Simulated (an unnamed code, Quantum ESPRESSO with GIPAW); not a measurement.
## 19F and 23Na NMR of Na3MoO3F3, calculated

The task is to compute the NMR parameters of Na3MoO3F3 site by site.

Calculated with Quantum ESPRESSO with GIPAW 8.0dev (patched build); DFT, PBEsol, plane-wave PAW (pslibrary 1.0.0 recipes), scalar-relativistic, GIPAW; a patched development version of the program.

### Step 1. Starting point

Symmetry: R3, No. 146, trigonal system. Conventional cell: a = 5.631 Å, b = 5.631 Å, c = 14.546 Å, α = 90.00°, β = 90.00°, γ = 120.00°. Nearest to Mo lie 3 O at 1.76 Å and 3 F at 2.11 Å. Na has 3 F at 2.26 Å and 3 O at 2.43 Å nearest. Na has 3 F at 2.28 Å and 3 O at 2.48 Å nearest. Na has 3 F at 2.35 Å and 3 O at 2.36 Å nearest. F has 1 Mo at 2.11 Å and 3 Na at 2.26 to 2.35 Å nearest. O has 1 Mo at 1.76 Å and 3 Na at 2.36 to 2.48 Å nearest. Farther neighbours and most contacts between anions are not listed.

Structure file:

```cif
data_structure
_symmetry_space_group_name_H-M 'R3:H'
_symmetry_Int_Tables_number 146
_cell_length_a 5.6308
_cell_length_b 5.6308
_cell_length_c 14.5465
_cell_angle_alpha 90.000
_cell_angle_beta 90.000
_cell_angle_gamma 120.000
_cell_volume 399.42
loop_
_atom_site_label
_atom_site_type_symbol
_atom_site_symmetry_multiplicity
_atom_site_Wyckoff_symbol
_atom_site_fract_x
_atom_site_fract_y
_atom_site_fract_z
_atom_site_occupancy
Mo1 Mo 3 a 0.00000 0.00000 0.00090 1
Na1 Na 3 a 0.33333 0.66667 0.17623 1
Na2 Na 3 a 0.66667 0.33333 0.06214 1
Na3 Na 3 a 0.00000 0.00000 0.22807 1
F1 F 9 b 0.25129 0.27724 0.10359 1
O1 O 9 b 0.40855 0.02979 0.28340 1
```

The cell is an entry of the Crystallography Open Database; it need not be the form that is stable at ambient conditions.

This structure had its atoms relaxed beforehand (DFT, PBEsol, plane-wave PAW (pslibrary 1.0.0 recipes), Quantum ESPRESSO with GIPAW), starting from the database entry, since shieldings follow bond lengths closely.

### Step 2. Self-consistent run

First the ground state. The response equations take the occupied wavefunctions as exact, so conv_thr is set much tighter than for an energy. No empty states are asked for: the response is solved without them. The mesh has a spacing of 0.34 Å⁻¹ at most. The PAW files were made with ld1.x from the pslibrary 1.0.0 recipes, with GIPAW reconstruction switched on (the recipe of F slightly mended, as the packaged one fails to give a sound file).

scf.in reads:

```
&control
  calculation = 'scf'
  prefix = 'x'
  outdir = './tmp/'
  pseudo_dir = './'
/
&system
  ibrav = 0
  nat = 10
  ntyp = 4
  ecutwfc = 75
  ecutrho = 450
  nbnd = 40
/
&electrons
  conv_thr = 1.0d-10
  mixing_beta = 0.7
  electron_maxstep = 100
/
ATOMIC_SPECIES
  Mo 95.950 Mo.pbesol-spn-kjpaw_psl.1.0.0-gipaw.UPF
  Na 22.990 Na.pbesol-spn-kjpaw_psl.1.0.0-gipaw.UPF
  F 18.998 F.pbesol-n-kjpaw_psl.1.0.0-gipaw.UPF
  O 15.999 O.pbesol-n-kjpaw_psl.1.0.0-gipaw.UPF
CELL_PARAMETERS angstrom
  2.81541682 1.62548166 4.84882938
  -2.81541682 1.62548166 4.84882938
  0.00000000 -3.25096332 4.84882938
ATOMIC_POSITIONS crystal
  Mo -0.00089688 -0.00089688 -0.00089688
  Na 0.49044081 0.49044081 0.49044081
  Na 0.27119659 0.27119659 0.27119659
  Na 0.77193477 0.77193477 0.77193477
  F 0.87045722 0.64512330 0.17365037
  F 0.64512330 0.17365037 0.87045722
  F 0.17365037 0.87045722 0.64512330
  O 0.09535264 0.30805025 0.74639092
  O 0.30805025 0.74639092 0.09535264
  O 0.74639092 0.09535264 0.30805025
K_POINTS automatic
  4 4 4 0 0 0
```

Started as:

```
$ mpirun -np 4 pw.x -nk 4 -in scf.in > scf.out
```

Output:

```text
using ibrav=0 with symmetry is DISCOURAGED, use correct ibrav instead

     bravais-lattice index     =            0
     lattice parameter (alat)  =      11.0318  a.u.
     unit-cell volume          =     898.4823 (a.u.)^3
     number of atoms/cell      =           10
     number of atomic types    =            4
     number of electrons       =        80.00
     number of Kohn-Sham states=           40
     kinetic-energy cutoff     =      75.0000  Ry
     charge density cutoff     =     450.0000  Ry
     scf convergence threshold =      1.0E-10
     mixing beta               =       0.7000
     number of iterations used =            8  plain     mixing
     Exchange-correlation= SLA-PW-PSX-PSC
                           (   1   4  10   8   0   0   0)
[...]
Mo               14.00    95.95000     Mo( 1.00)
     Na                9.00    22.99000     Na( 1.00)
     F                 7.00    18.99800     F ( 1.00)
     O                 6.00    15.99900     O ( 1.00)

      3 Sym. Ops. (no inversion) found
[...]
number of k points=    14
[...]
Dense  grid:   144781 G-vectors     FFT dimensions: (  75,  75,  75)

     Smooth grid:    78891 G-vectors     FFT dimensions: (  64,  64,  64)

     Initial potential from superposition of free atoms

     starting charge      79.9799, renormalised to      80.0000
     Starting wfcs are   49 randomized atomic wfcs

     Self-consistent Calculation

     iteration #  1     ecut=    75.00 Ry     beta= 0.70
     Davidson diagonalization with overlap
     ethr =  1.00E-02,  avg # of iterations =  1.0

     total energy              =    -983.79982679 Ry
     estimated scf accuracy    <       2.84700998 Ry

     iteration #  2     ecut=    75.00 Ry     beta= 0.70
     Davidson diagonalization with overlap
     ethr =  3.56E-03,  avg # of iterations = 11.4

     total energy              =    -983.53283289 Ry
     estimated scf accuracy    <      14.70336222 Ry

     iteration #  3     ecut=    75.00 Ry     beta= 0.70
     Davidson diagonalization with overlap
     ethr =  3.56E-03,  avg # of iterations =  6.5

     total energy              =    -985.34911650 Ry
     estimated scf accuracy    <       0.41279414 Ry

[...]
c_bands:  1 eigenvalues not converged
     c_bands: 2 eigenvalues not converged on the other pools
[...]
total energy              =    -985.61173574 Ry
[...]
iteration # 19     ecut=    75.00 Ry     beta= 0.70
     Davidson diagonalization with overlap
     ethr =  1.47E-11,  avg # of iterations =  3.4

     total energy              =    -985.61173574 Ry
     estimated scf accuracy    <          1.1E-09 Ry

     iteration # 20     ecut=    75.00 Ry     beta= 0.70
     Davidson diagonalization with overlap
     ethr =  1.42E-12,  avg # of iterations =  7.2

     End of self-consistent calculation
     [one-electron energies left out]

!    total energy              =    -985.61173574 Ry
     total all-electron energy =    -10114.561828 Ry
     estimated scf accuracy    <          1.8E-11 Ry

     The total energy is the sum of the following terms:
     one-electron contribution =    -390.82048549 Ry
     hartree contribution      =     234.16705332 Ry
     xc contribution           =    -113.01895941 Ry
     ewald contribution        =    -390.34976462 Ry
     one-center paw contrib.   =    -325.58957954 Ry

     convergence has been achieved in  20 iterations
[...]
JOB DONE.
```

It took 2.1 min on 4 MPI ranks of Arm Neoverse V1, shared host; peak memory 1.3 GiB; 8.2 min of CPU time.

It converged in 20 cycles to an estimated accuracy of 2e-11 Ry, on 14 irreducible k-points.

### Step 3. GIPAW: job nmr

A uniform field breaks periodicity, so gipaw.x applies it as a wave of small q and takes the limit. It solves for the first-order states, builds the induced current and gets the field at each nucleus by Biot–Savart; the PAW spheres add what the smooth waves miss near the nuclei. pawproj makes the reconstruction use the PAW data sets' own projectors.

nmr.in reads:

```
&inputgipaw
  job = 'nmr'
  prefix = 'x'
  tmp_dir = './tmp/'
  restart_mode = 'from_scratch'
  verbosity = 'low'
  q_gipaw = 0.01
  spline_ps = .true.
  conv_threshold = 1.0d-11
  use_nmr_macroscopic_shape = .false.
  pawproj(1) = .true.
  pawproj(2) = .true.
  pawproj(3) = .true.
  pawproj(4) = .true.
/
```

Started as:

```
$ mpirun -np 4 gipaw.x -in nmr.in > nmr.out
```

Output:

```text
[banner, memory and clock lines left out]
[a note of our patched build left out]

     Parallelizing q-star over 1 images

     IMPORTANT: XC functional enforced from input :
     Exchange-correlation= PBESOL
                           (   1   4  10   8   0   0   0)
     Any further DFT definition will be discarded
     Please, verify this is what you really want

[...]
projs nearly linearly dependent: l=0  n1,n2= 1, 2  s=  0.99483291
[...]
WARNING: some symmetry operations do not permute x, y and z, so the susceptibility and the shape term are
     wrong: all shieldings move alike (in wurtzite BN nosym gave 13 and 6 ppm more at 3 and 6 points an axis).
     Run pw.x with nosym, and raise the mesh until the susceptibility stays

     alpha_pv=    120.9698 eV

     spline_ps is .false., expect some extrapolation errors

     q-space interpolation up to    90.00 Rydberg

     GIPAW job: nmr
     NMR macroscopic correction: no
[...]
Computing the magnetic susceptibility     isolve=0    ethr=  0.1000E-10
     Starting from scratch
     k-point #    1 of    14      pool #  1    cpu time:       1.5
[...]
End of magnetic susceptibility calculation

     f-sum rule (1st term):
           -68.0735         -0.0000          0.0000
             0.0000        -68.0735          0.0000
            -0.0000          0.0000        -68.1235

     f-sum rule (2nd term):
            -2.8232          0.0000          0.0000
            -0.0000         -2.8232          0.0000
             0.0000          0.0000         -2.7731

     f-sum rule (should be   -70.8906):
           -70.8967         -0.0000          0.0000
             0.0000        -70.8967          0.0000
            -0.0000          0.0000        -70.8966

[... susceptibilities left out ...]
     Contributions to the NMR chemical shifts: -------------------------------

     Macroscopic shape contribution in ppm:                    0.00
             0.0000          0.0000          0.0000
             0.0000          0.0000          0.0000
             0.0000          0.0000          0.0000

     Core contribution in ppm:

     Atom  1  Mo  pos: ( -0.000000  0.000000 -0.002235)  core sigma:        3895.18
     Atom  2  Na  pos: ( -0.000000 -0.000000  1.222068)  core sigma:         376.66
     Atom  3  Na  pos: (  0.000000  0.000000  0.675761)  core sigma:         376.66
     Atom  4  Na  pos: (  0.000000  0.000000  1.923488)  core sigma:         376.66
     Atom  5  F   pos: (  0.108673  0.325297  1.403061)  core sigma:         305.83
     Atom  6  F   pos: (  0.227379 -0.256762  1.403061)  core sigma:         305.83
     Atom  7  F   pos: ( -0.336052 -0.068535  1.403061)  core sigma:         305.83
     Atom  8  O   pos: ( -0.102578 -0.303328  0.955009)  core sigma:         270.50
     Atom  9  O   pos: ( -0.211400  0.240499  0.955009)  core sigma:         270.50
     Atom 10  O   pos: (  0.313979  0.062828  0.955009)  core sigma:         270.50

     Bare contribution in ppm:

     Atom  1  Mo  pos: ( -0.000000  0.000000 -0.002235)  bare sigma:        -297.59
[...]
Atom  2  Na  pos: ( -0.000000 -0.000000  1.222068)  bare sigma:         129.76
[...]
Atom  3  Na  pos: (  0.000000  0.000000  0.675761)  bare sigma:         130.08
[...]
Atom  4  Na  pos: (  0.000000  0.000000  1.923488)  bare sigma:         129.26
[...]
Atom  5  F   pos: (  0.108673  0.325297  1.403061)  bare sigma:          95.67
[...]
Atom  6  F   pos: (  0.227379 -0.256762  1.403061)  bare sigma:          95.67
[...]
Atom  7  F   pos: ( -0.336052 -0.068535  1.403061)  bare sigma:          95.67
[...]
Atom  8  O   pos: ( -0.102578 -0.303328  0.955009)  bare sigma:        -113.66
[...]
Atom  9  O   pos: ( -0.211400  0.240499  0.955009)  bare sigma:        -113.66
[...]
Atom 10  O   pos: (  0.313979  0.062828  0.955009)  bare sigma:        -113.66
[...]
Diamagnetic contribution in ppm:

     Atom  1  Mo  pos: ( -0.000000  0.000000 -0.002235)  dia sigma:         -16.12
[...]
Atom  2  Na  pos: ( -0.000000 -0.000000  1.222068)  dia sigma:         108.20
[...]
Atom  3  Na  pos: (  0.000000  0.000000  0.675761)  dia sigma:         108.20
[...]
Atom  4  Na  pos: (  0.000000  0.000000  1.923488)  dia sigma:         108.18
[...]
Atom  5  F   pos: (  0.108673  0.325297  1.403061)  dia sigma:          43.12
[...]
Atom  6  F   pos: (  0.227379 -0.256762  1.403061)  dia sigma:          43.12
[...]
Atom  7  F   pos: ( -0.336052 -0.068535  1.403061)  dia sigma:          43.12
[...]
Atom  8  O   pos: ( -0.102578 -0.303328  0.955009)  dia sigma:          17.10
[...]
Atom  9  O   pos: ( -0.211400  0.240499  0.955009)  dia sigma:          17.10
[...]
Atom 10  O   pos: (  0.313979  0.062828  0.955009)  dia sigma:          17.10
[...]
Paramagnetic contribution in ppm:

     Atom  1  Mo  pos: ( -0.000000  0.000000 -0.002235)  para sigma:       -5204.67
[...]
Atom  2  Na  pos: ( -0.000000 -0.000000  1.222068)  para sigma:         601.07
[...]
Atom  3  Na  pos: (  0.000000  0.000000  0.675761)  para sigma:         608.67
[...]
Atom  4  Na  pos: (  0.000000  0.000000  1.923488)  para sigma:         602.27
[...]
Atom  5  F   pos: (  0.108673  0.325297  1.403061)  para sigma:         180.38
[...]
Atom  6  F   pos: (  0.227379 -0.256762  1.403061)  para sigma:         180.38
[...]
Atom  7  F   pos: ( -0.336052 -0.068535  1.403061)  para sigma:         180.38
[...]
Atom  8  O   pos: ( -0.102578 -0.303328  0.955009)  para sigma:        -316.59
[...]
Atom  9  O   pos: ( -0.211400  0.240499  0.955009)  para sigma:        -316.59
[...]
Atom 10  O   pos: (  0.313979  0.062828  0.955009)  para sigma:        -316.59
[...]
Paramagnetic US occ-occ contribution in ppm:

     Atom  1  Mo  pos: ( -0.000000  0.000000 -0.002235)  para_oo sigma:         -24.07
[...]
Atom  2  Na  pos: ( -0.000000 -0.000000  1.222068)  para_oo sigma:          -2.47
[...]
Atom  3  Na  pos: (  0.000000  0.000000  0.675761)  para_oo sigma:          -2.31
[...]
Atom  4  Na  pos: (  0.000000  0.000000  1.923488)  para_oo sigma:          -2.28
[...]
Atom  5  F   pos: (  0.108673  0.325297  1.403061)  para_oo sigma:          -0.13
[...]
Atom  6  F   pos: (  0.227379 -0.256762  1.403061)  para_oo sigma:          -0.13
[...]
Atom  7  F   pos: ( -0.336052 -0.068535  1.403061)  para_oo sigma:          -0.13
[...]
Atom  8  O   pos: ( -0.102578 -0.303328  0.955009)  para_oo sigma:           0.98
[...]
Atom  9  O   pos: ( -0.211400  0.240499  0.955009)  para_oo sigma:           0.98
[...]
Atom 10  O   pos: (  0.313979  0.062828  0.955009)  para_oo sigma:           0.98
[...]
Paramagnetic US L_R Q_R contribution in ppm:

     Atom  1  Mo  pos: ( -0.000000  0.000000 -0.002235)  para_lq sigma:         757.02
[...]
Atom  2  Na  pos: ( -0.000000 -0.000000  1.222068)  para_lq sigma:        -661.08
[...]
Atom  3  Na  pos: (  0.000000  0.000000  0.675761)  para_lq sigma:        -661.07
[...]
Atom  4  Na  pos: (  0.000000  0.000000  1.923488)  para_lq sigma:        -660.74
[...]
Atom  5  F   pos: (  0.108673  0.325297  1.403061)  para_lq sigma:        -314.67
[...]
Atom  6  F   pos: (  0.227379 -0.256762  1.403061)  para_lq sigma:        -314.67
[...]
Atom  7  F   pos: ( -0.336052 -0.068535  1.403061)  para_lq sigma:        -314.67
[...]
Atom  8  O   pos: ( -0.102578 -0.303328  0.955009)  para_lq sigma:        -224.30
[...]
Atom  9  O   pos: ( -0.211400  0.240499  0.955009)  para_lq sigma:        -224.30
[...]
Atom 10  O   pos: (  0.313979  0.062828  0.955009)  para_lq sigma:        -224.30
[...]
Total NMR chemical shifts in ppm: ---------------------------------------
     (adopting the Simpson convention for anisotropy and asymmetry)-----------

     Atom  1  Mo  pos: ( -0.000000  0.000000 -0.002235)  Total sigma:        -890.25
          -813.6604          2.3019          0.0000
            -2.3019       -813.6604         -0.0000
             0.0000         -0.0000      -1043.4305

     Mo      1    anisotropy:   -229.77    eta:    0.0000
[...]
Atom  2  Na  pos: ( -0.000000 -0.000000  1.222068)  Total sigma:         552.13
           554.0780         -1.8883         -0.0000
             1.8883        554.0780          0.0000
            -0.0000         -0.0000        548.2458

     Na      2    anisotropy:     -5.83    eta:    0.0000
[...]
Atom  3  Na  pos: (  0.000000  0.000000  0.675761)  Total sigma:         560.23
           567.6121         -1.7204          0.0000
             1.7204        567.6121         -0.0000
             0.0000         -0.0000        545.4583

     Na      3    anisotropy:    -22.15    eta:    0.0000
[...]
Atom  4  Na  pos: (  0.000000  0.000000  1.923488)  Total sigma:         553.35
           550.7713          2.7691         -0.0000
            -2.7691        550.7713         -0.0000
            -0.0000         -0.0000        558.5098

     Na      4    anisotropy:      7.74    eta:    0.0000
[...]
Atom  5  F   pos: (  0.108673  0.325297  1.403061)  Total sigma:         310.20
           304.0096         -5.7046         21.4274
            -4.0342        320.1014        -35.8285
            11.2690         -8.8547        306.4786

     F       5    anisotropy:     47.47    eta:    0.6750
[...]
Atom  6  F   pos: (  0.227379 -0.256762  1.403061)  Total sigma:         310.20
[... its tensor is left out ...]
     Atom  7  F   pos: ( -0.336052 -0.068535  1.403061)  Total sigma:         310.20
[... its tensor is left out ...]
     Atom  8  O   pos: ( -0.102578 -0.303328  0.955009)  Total sigma:        -365.97
          -588.6061       -189.4885        -16.5380
          -190.3163       -221.8047         88.4275
           -43.6064        149.3027       -287.4945

     O       8    anisotropy:   -456.35    eta:    0.9281
[...]
Atom  9  O   pos: ( -0.211400  0.240499  0.955009)  Total sigma:        -365.97
[... its tensor is left out ...]
     Atom 10  O   pos: (  0.313979  0.062828  0.955009)  Total sigma:        -365.97
[... its tensor is left out ...]
```

Run time: 24 min. Hardware: 4 MPI ranks; peak memory 0.79 GiB.

The f-sum rule is met to 0.0061 of 70.9 (0.009 %). Converged shieldings require that this miss be small, but a small miss does not prove them. gipaw.x warns that with these symmetry operations the susceptibility and the shape term are unreliable; the other terms are not touched.

From the symmetric part of each tensor, with principal values σ11 ≤ σ22 ≤ σ33: σ_iso is their mean, the span is σ33 − σ11 and the skew 3(σ_iso − σ22)/span. (gipaw.x prints an anisotropy in another convention.)

| site | atom no. | atoms in cell | σ_iso (ppm) | span (ppm) | skew |
| --- | --- | --- | --- | --- | --- |
| Mo | 1 | 1 | -890 | 230 | -1.00 |
| Na(1) | 2 | 1 | 552.1 | 5.8 | -1.00 |
| Na(2) | 3 | 1 | 560.2 | 22.2 | -1.00 |
| Na(3) | 4 | 1 | 553.4 | 7.7 | 1.00 |
| F | 5 | 3 | 310.2 | 58.2 | 0.27 |
| O | 8 | 3 | -366.0 | 597.5 | -0.05 |

The macroscopic shape term is switched off. For a spherical sample the valence susceptibility of this run would add about 3 ppm to every site, a rough estimate, since the susceptibility converges slowly and lacks part of the PAW terms, above all in hexagonal and trigonal cells. Differences within the crystal don't depend on it, but shieldings of different compounds can't be compared to better than a few ppm without it.

An axis of order three or more runs through Mo, Na(1), Na(2) and Na(3), so two principal values coincide and the skew is ±1. In this run the largest span is that of O (site symmetry 1), with principal values -670.2, -355.0 and -72.7 ppm. On O the most shielded direction lies 5° off its short bond to Mo.

[end of part 1 of 2]

[Banner, clock, file and message-heading lines were taken out of the pw.x and gipaw.x logs.]

[Logs are printed without paths, hosts, clocks, repeated set-up lines and the standing remarks that a program may print on its own settings, such as how far it seeks lower states.]

[Hosts, paths, dates, database ids (printed as entryN), source tags and the programs' standing remarks are cut or masked in the printed files.]

[Where no reference line passes its bar on scatter, no shift is given, so a measured shift of this compound may stand uncompared.]
